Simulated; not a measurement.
# MgSe (model structure): convergence and level of theory in optics

Settings are changed, step by step, from a base run on MgSe (model structure). The structure is a model built here, which may or may not match a known phase.

Calculated with an electronic-structure code; DFT, PBE, plane-wave PAW, default files, scalar-relativistic, independent-particle optical response without local fields.

### 1. Set-up

The cell holds 4 atoms: 2 Se and 2 Mg. Its edges and angles: a = 4.398 Å, b = 4.398 Å, c = 30.203 Å, α = 90.0°, β = 90.0°, γ = 90.0°. All Zn replaced by Mg in a single layer of ZnSe. Vacuum lies along c. The height across the vacuum is the one that the program set for its solve, not the one typed.

### 2. Relaxation

The structure was built or cut out here, so it is relaxed before any spectrum is computed.

This step: DFT, PBE, plane-wave PAW, default files, scalar-relativistic, relaxation.

input.yaml

```yaml
crystal:
  lattice:
    - [4.39795698, 0.0, 0.0]
    - [0.0, 4.39795698, 0.0]
    - [0.0, 0.0, 18.9900116]
  atoms:
    - { symbol: Se, position: [0.0, 0.0, 0.41571124] }
    - { symbol: Se, position: [0.5, 0.5, 0.58428876] }
    - { symbol: Mg, position: [0.0, 0.5, 0.5] }
    - { symbol: Mg, position: [0.5, 0.0, 0.5] }
  periodic: [true, true, false]
kpoints:
  mp_grid: { grid: [6, 6, 1] }
scf:
  occupations: { method: fermi_dirac, width: 0.05 }
hamiltonian:
  xc: pbe
  pseudopotentials: { kind: paw }
output:
  forces: true
  stress: true
relax:
  f_tol: 0.02
  max_steps: 50
  cell: {}
```

Launch:

```sh
dft run input.yaml --threads 4 --pin off --max-ram 8192MiB --backend cpu --events-out ev --progress --plain --runs-dir out
```

Numbers of over 12 decimals in the logs are rounded to 6 here.

What it wrote:

```text
[...]
F+E_penalty+E_count = -14790.23436974 eV   max|allowed force component| = 1.442e-2 eV/Å   (the final SCF, on the basis selected at the relaxed cell)
  cell:  # Å, volume = 617.2691 Å³
    - [4.520800, 0.0, 0.0]
    - [0.0, 4.520800, 0.0]
    - [0.0, 0.0, 30.202578]
  atoms:
    - { symbol: Se, position: [0, 0, 0.270457] }
    - { symbol: Se, position: [0.5, 0.5, 0.358298] }
    - { symbol: Mg, position: [0, 0.5, 0.314377] }
    - { symbol: Mg, position: [0.5, 0, 0.314377] }
[key lines of the parts left out:]
SCF converged after 7 iterations
Free energy (F): -14790.234370 eV
Fermi energy:    -4.827686 eV
P = ½ c Tr σ = 0.0230 N/m
```

Run time: 15 s. Hardware: 4 threads of Intel Xeon Platinum 8488C (Sapphire Rapids), shared host; peak memory 1.1 GiB.

With the open boundary the program solves in a cell lengthened to 30.2 Å along the normal; volumes below are of that cell.

The steps of the relaxation:

| step | energy less that of the first step (eV) | largest force component (eV/Å) | volume (Å³) |
| --- | --- | --- | --- |
| 1 | 0.0000 | 1.2432 | 584.18 |
| 2 | -0.2633 | 0.0937 | 585.46 |
| 3 | -0.2859 | 0.0308 | 598.81 |
| 4 | -0.2976 | 0.0144 | 617.27 |
| 5* | -0.2978 | 0.0144 | 617.27 |

Relaxation steps marked * repeat the geometry before them on a plane-wave basis chosen anew for their cell, so energy and pressure can jump there.

The run keeps the 16 symmetry operations that it works with, so distortions that break them were not tested.

| cell as run | before | after | change |
| --- | --- | --- | --- |
| a (Å) | 4.398 | 4.521 | +2.8 % |
| b (Å) | 4.398 | 4.521 | +2.8 % |

The atoms that moved most (Å, along periodic axes as changes of fractional coordinates times the final cell, across vacuum about the mean position):

| atom | dx | dy | dz | length |
| --- | --- | --- | --- | --- |
| Se1 | 0.000 | 0.000 | 0.274 | 0.274 |
| Se2 | 0.000 | 0.000 | -0.274 | 0.274 |

Final coordinates:

```xyz
4
Lattice="4.5208 0.0000 0.0000 0.0000 4.5208 0.0000 0.0000 0.0000 30.2026" Properties=species:S:1:pos:R:3
Se    0.0000    0.0000    8.1685
Se    2.2604    2.2604   10.8215
Mg    0.0000    2.2604    9.4950
Mg    2.2604    0.0000    9.4950
```

The relaxation ends with a largest force component of 0.014 eV/Å.

### 3. Spectrum

The spectrum is a sum over vertical transitions between filled and empty bands at the fixed density, so many empty bands are needed.

This step: DFT, PBE, plane-wave PAW, default files, scalar-relativistic, independent-particle optical response without local fields.

input.yaml

```yaml
crystal:
  lattice:
    - [4.5207997666, 0.0, 0.0]
    - [0.0, 4.5207997666, 0.0]
    - [0.0, 0.0, 17.65]
  atoms:
    - { symbol: Se, position: [0.0, 0.0, 0.4248437675] }
    - { symbol: Se, position: [0.5, 0.5, 0.5751562325] }
    - { symbol: Mg, position: [0.0, 0.5, 0.5] }
    - { symbol: Mg, position: [0.5, 0.0, 0.5] }
kpoints:
  mp_grid: { grid: [6, 6, 1] }
scf:
  occupations: { method: fixed }
hamiltonian:
  xc: pbe
  pseudopotentials: { kind: paw }
output:
  optics:
    e_range: [0, 12]
    de: 0.05
    sigma: 0.1
    nscf_kmesh: { grid: [10, 10, 1] }
    bands: { spectra_wanted_up_to: 12 }
```

What it wrote:

```text
[...]
Crystal: 4 atoms, lattice volume = 360.724 Å³
Basis set: ecut = 420 eV, 7059 PW (Γ)
Bands: 32, of which v1, the nominal top of the filled ones, is band 26 counted from 1 (25 counted from 0)
[...]
k-points: 10 of 36
[...]
SCF 1 converged in 9 iterations: F = -14790.234374 eV  dr2 = 7.90e-12
[...]
SCF converged after 9 iterations
Free energy (F): -14790.234374 eV
[...]
Fermi energy:    -3.464963 eV
[...]
(head of the table of spectra)
# eps_inf(xx yy zz) = 2.264963 2.264963 2.023636
# eps_inf_bands = all
# eps_inf_summed_bands(xx yy zz) = 2.247208 2.247208 2.004594
# eps_inf_completed(xx yy zz) = 2.264963 2.264963 2.023636
# k_sum = mesh_cells
# eps2_relative_error = 0.0005
# eps_inf_relative_error = 0.0040
# f_sum_n_eff(xx yy zz) = 16.014566 16.014566 15.817051 of n_electrons = 52.000000
# f_sum_n_eff_momentum_only(xx yy zz) = 15.596539 15.596539 15.402827
# n_bands = 69
# n_bands_set_by = photon_energy
# valid_up_to_ev = 16.494988
# evaluated_top_ev = 92.700000
# all_electron_strengths = true
# band_completion = completed
# lanczos_steps = 9
# wanted_up_to_ev = 12.000000
# change_inside_cells = 0.0012 (estimated)
```

Wall time 19 s (4 threads); peak memory 1.4 GiB; 70 s of CPU time.

Numbers from this step:

```
static polarisability along x                         : 1.777 Å
onset (0.5 % absorbance, or the direct gap if higher) : 3.622 eV
strongest absorbance peak                             : 5.555 eV
peak absorbance                                       : 21.07 %
least direct gap on the mesh                          : 3.622 eV
bands summed                                          : 69
spectra valid up to                                   : 16.49 eV
program's estimate of the k-sum error in Im epsilon   : 0.05 %
electrons in the f-sum                                : 16.01
```

The absorbance of the free sheet, E ∥ x or y by photon energy; read off at these points:

| photon energy (eV) | absorbance of the free sheet, E ∥ x or y (%) |
| --- | --- |
| 3.0 | 0 |
| 3.5 | 0.111 |
| 4.0 | 2.66 |
| 4.5 | 5.89 |
| 5.0 | 6.93 |
| 5.5 | 20.5 |
| 6.0 | 10.3 |
| 6.5 | 13.5 |
| 7.0 | 15.3 |
| 7.5 | 14.8 |
| 8.0 | 8.23 |
| 8.5 | 4.81 |
| 9.0 | 2.59 |
| 9.5 | 2.15 |
| 10.0 | 2.28 |
| 10.5 | 1.94 |
| 11.0 | 2.06 |
| 11.5 | 2.10 |
| 12.0 | 2.04 |

The most distinct maxima of the absorbance of the free sheet, E ∥ x or y lie at 5.55 and 6.95 eV, the highest at 5.55 eV. 

### 4. Uniaxial strain, x +2.0 %

Deforming the cell changes overlaps and with them gaps and oscillator strengths.

Edit input.yaml of step 3 so:

```diff
@@ -2,3 +2,3 @@
   lattice:
-    - [4.5207997666, 0.0, 0.0]
+    - [4.611215762, 0.0, 0.0]
     - [0.0, 4.5207997666, 0.0]
```

What it wrote:

```text
[...]
Crystal: 4 atoms, lattice volume = 367.939 Å³
Basis set: ecut = 420 eV, 7207 PW (Γ)
Bands: 32, of which v1, the nominal top of the filled ones, is band 26 counted from 1 (25 counted from 0)
[...]
k-points: 16 of 36
[...]
SCF 1 converged in 9 iterations: F = -14790.223257 eV  dr2 = 8.72e-12
[...]
SCF converged after 9 iterations
Free energy (F): -14790.223257 eV
[...]
Fermi energy:    -3.492272 eV
[...]
(head of the table of spectra)
# eps_inf(xx yy zz) = 2.281652 2.260720 2.020520
# eps_inf_bands = all
# eps_inf_summed_bands(xx yy zz) = 2.264217 2.243390 2.001883
# eps_inf_completed(xx yy zz) = 2.281652 2.260720 2.020520
# k_sum = mesh_cells
# eps2_relative_error = 0.0014
# eps_inf_relative_error = 0.0040
# f_sum_n_eff(xx yy zz) = 16.031327 16.050036 15.828391 of n_electrons = 52.000000
# f_sum_n_eff_momentum_only(xx yy zz) = 15.606924 15.616212 15.408700
# n_bands = 70
# n_bands_set_by = photon_energy
# valid_up_to_ev = 16.506182
# evaluated_top_ev = 92.800000
# all_electron_strengths = true
# band_completion = completed
# lanczos_steps = 9
# wanted_up_to_ev = 12.000000
# change_inside_cells = 0.0017 (estimated)
```

Wall time 33 s (4 threads); peak memory 1.7 GiB.

Numbers from this step:

| Quantity | Value |
| --- | --- |
| static polarisability along x | 1.800 Å |
| onset (0.5 % absorbance, or the direct gap if higher) | 3.542 eV |
| strongest absorbance peak | 5.458 eV |
| peak absorbance | 20.68 % |
| least direct gap on the mesh | 3.542 eV |
| bands summed | 70 |
| spectra valid up to | 16.51 eV |
| program's estimate of the k-sum error in Im epsilon | 0.14 % |
| electrons in the f-sum | 16.03 |

The atoms keep their fractional positions in the strained cell; they aren't relaxed.

The static polarisability goes from 1.78 to 1.80 Å, the least direct gap goes from 3.62 to 3.54 eV, the onset goes from 3.62 to 3.54 eV and the strongest peak goes from 5.55 to 5.46 eV, at 1.8 times the base run's time.

### 5. Functional LDA

Another local or semilocal functional on the same cell shows how much of the result is the choice of functional.

This step: DFT, LDA, plane-wave PAW, default files, scalar-relativistic, independent-particle optical response without local fields.

Edit input.yaml of step 4 so:

```diff
@@ -2,3 +2,3 @@
   lattice:
-    - [4.611215762, 0.0, 0.0]
+    - [4.5207997666, 0.0, 0.0]
     - [0.0, 4.5207997666, 0.0]
@@ -15,3 +15,3 @@
 hamiltonian:
-  xc: pbe
+  xc: lda
   pseudopotentials: { kind: paw }
```

What it wrote:

```text
[...]
Crystal: 4 atoms, lattice volume = 360.724 Å³
Basis set: ecut = 420 eV, 7059 PW (Γ)
Bands: 32, of which v1, the nominal top of the filled ones, is band 26 counted from 1 (25 counted from 0)
[...]
k-points: 10 of 36
[...]
SCF 1 converged in 9 iterations: F = -14573.840118 eV  dr2 = 4.29e-12
[...]
SCF converged after 9 iterations
Free energy (F): -14573.840118 eV
[...]
Fermi energy:    -3.674375 eV
[...]
(head of the table of spectra)
# eps_inf(xx yy zz) = 2.331210 2.331210 2.051237
# eps_inf_bands = all
# eps_inf_summed_bands(xx yy zz) = 2.312785 2.312785 2.031904
# eps_inf_completed(xx yy zz) = 2.331210 2.331210 2.051237
# k_sum = mesh_cells
# eps2_relative_error = 0.0005
# eps_inf_relative_error = 0.0040
# f_sum_n_eff(xx yy zz) = 15.972766 15.972766 15.786394 of n_electrons = 52.000000
# f_sum_n_eff_momentum_only(xx yy zz) = 15.572384 15.572384 15.387985
# n_bands = 68
# n_bands_set_by = photon_energy
# valid_up_to_ev = 16.322371
# evaluated_top_ev = 91.800000
# all_electron_strengths = true
# band_completion = completed
# lanczos_steps = 9
# wanted_up_to_ev = 12.000000
# change_inside_cells = 0.0013 (estimated)
```

Wall time 21 s (4 threads); peak memory 1.4 GiB.

Numbers from this step:

| Item | Value |
| --- | --- |
| static polarisability along x | 1.870 Å |
| onset (0.5 % absorbance, or the direct gap if higher) | 3.434 eV |
| strongest absorbance peak | 5.402 eV |
| peak absorbance | 20.75 % |
| least direct gap on the mesh | 3.434 eV |
| bands summed | 68 |
| spectra valid up to | 16.32 eV |
| program's estimate of the k-sum error in Im epsilon | 0.05 % |
| electrons in the f-sum | 15.97 |

The runs together. Absorbance of the free sheet against photon energy; read off at these points:

| photon energy (eV) | base run (%) | functional LDA (%) |
| --- | --- | --- |
| 3.000 | 0 | 0 |
| 3.250 | 0 | 0.0120 |
| 3.500 | 0.111 | 2.23 |
| 3.750 | 2.58 | 2.68 |
| 4.000 | 2.66 | 3.07 |
| 4.250 | 4.05 | 5.68 |
| 4.500 | 5.89 | 5.99 |
| 4.750 | 5.90 | 6.55 |
| 5.000 | 6.93 | 10.8 |
| 5.250 | 16.0 | 19.3 |
| 5.400 | 19.7 | 20.8 |
| 5.500 | 20.5 | 18.9 |
| 5.550 | 21.1 | 17.0 |
| 5.750 | 14.9 | 11.6 |
| 6.000 | 10.3 | 8.94 |
| 6.250 | 9.87 | 11.9 |
| 6.500 | 13.5 | 13.2 |
| 6.750 | 13.5 | 14.9 |
| 6.800 | 14.0 | 15.0 |
| 6.950 | 15.4 | 14.9 |
| 7.000 | 15.3 | 14.8 |
| 7.250 | 14.6 | 13.0 |
| 7.500 | 14.8 | 13.3 |
| 7.750 | 11.1 | 10.3 |
| 8.000 | 8.23 | 7.40 |
| 8.250 | 6.83 | 6.09 |
| 8.500 | 4.81 | 4.46 |
| 8.750 | 2.91 | 2.65 |
| 9.000 | 2.59 | 2.01 |
| 9.250 | 2.43 | 2.33 |
| 9.500 | 2.15 | 1.99 |
| 9.750 | 1.86 | 1.77 |
| 10.000 | 2.28 | 2.10 |
| 10.250 | 2.58 | 2.51 |
| 10.500 | 1.94 | 1.85 |
| 10.750 | 2.44 | 2.09 |
| 11.000 | 2.06 | 2.04 |
| 11.250 | 1.79 | 1.84 |
| 11.500 | 2.10 | 1.92 |
| 11.750 | 2.24 | 2.30 |
| 12.000 | 2.04 | 1.85 |

The static polarisability goes from 1.78 to 1.87 Å, the least direct gap goes from 3.62 to 3.43 eV, the onset goes from 3.62 to 3.43 eV and the strongest peak goes from 5.55 to 5.40 eV, at about the same cost.

### 6. Runs side by side

Times are for 4 threads of Intel Xeon Platinum 8488C (Sapphire Rapids), shared host. The runs compared:

| no. | run | static polarisability along x (Å) | onset (0.5 % absorbance, or the direct gap if higher) (eV) | strongest absorbance peak (eV) | time | memory (GiB) |
| --- | --- | --- | --- | --- | --- | --- |
| 1 | spectrum | 1.777 | 3.622 | 5.555 | 19 s | 1.4 |
| 2 | uniaxial strain, x +2.0 % | 1.800 | 3.542 | 5.458 | 33 s | 1.7 |
| 3 | functional LDA | 1.870 | 3.434 | 5.402 | 21 s | 1.4 |

### 7. Outcome

```yaml
static_polarisability_along_x: 1.78 Å
onset_0p5_absorbance_or_the_direct_gap_if_higher: 3.62 eV
strongest_absorbance_peak: 5.55 eV
peak_absorbance: 21.1 %
```

What this shows: The static polarisability moves most in “functional LDA” (+5 %) and “uniaxial strain, x +2.0 %” (+1 %). Lines 0.1 eV wide carry a tail of absorption under the direct gap, past the threshold already at 3.56 eV. Across the runs of step 6 the static polarisability along x runs from 1.78 Å (spectrum) to 1.87 Å (functional LDA), while the wall time spans a factor of 1.8. Excitons and phonon-assisted transitions are missing, and so are local fields; PBE gaps are as a rule too small, which pulls the onset down and the polarisability up. In the base run ε includes the program's bounded estimate of what the bands above those summed add. In the base run the cell is 17.6 Å high, and the in-plane polarisability is (ε − 1) times that height over 4π; a run in another cell uses its own height.

[Logs are printed without paths, hosts, clocks, repeated set-up lines and the standing remarks that a program may print on its own settings, such as how far it seeks lower states.]

[Hosts, paths, dates, database ids (printed as entryN), source tags and the programs' standing remarks are cut or masked in the printed files.]
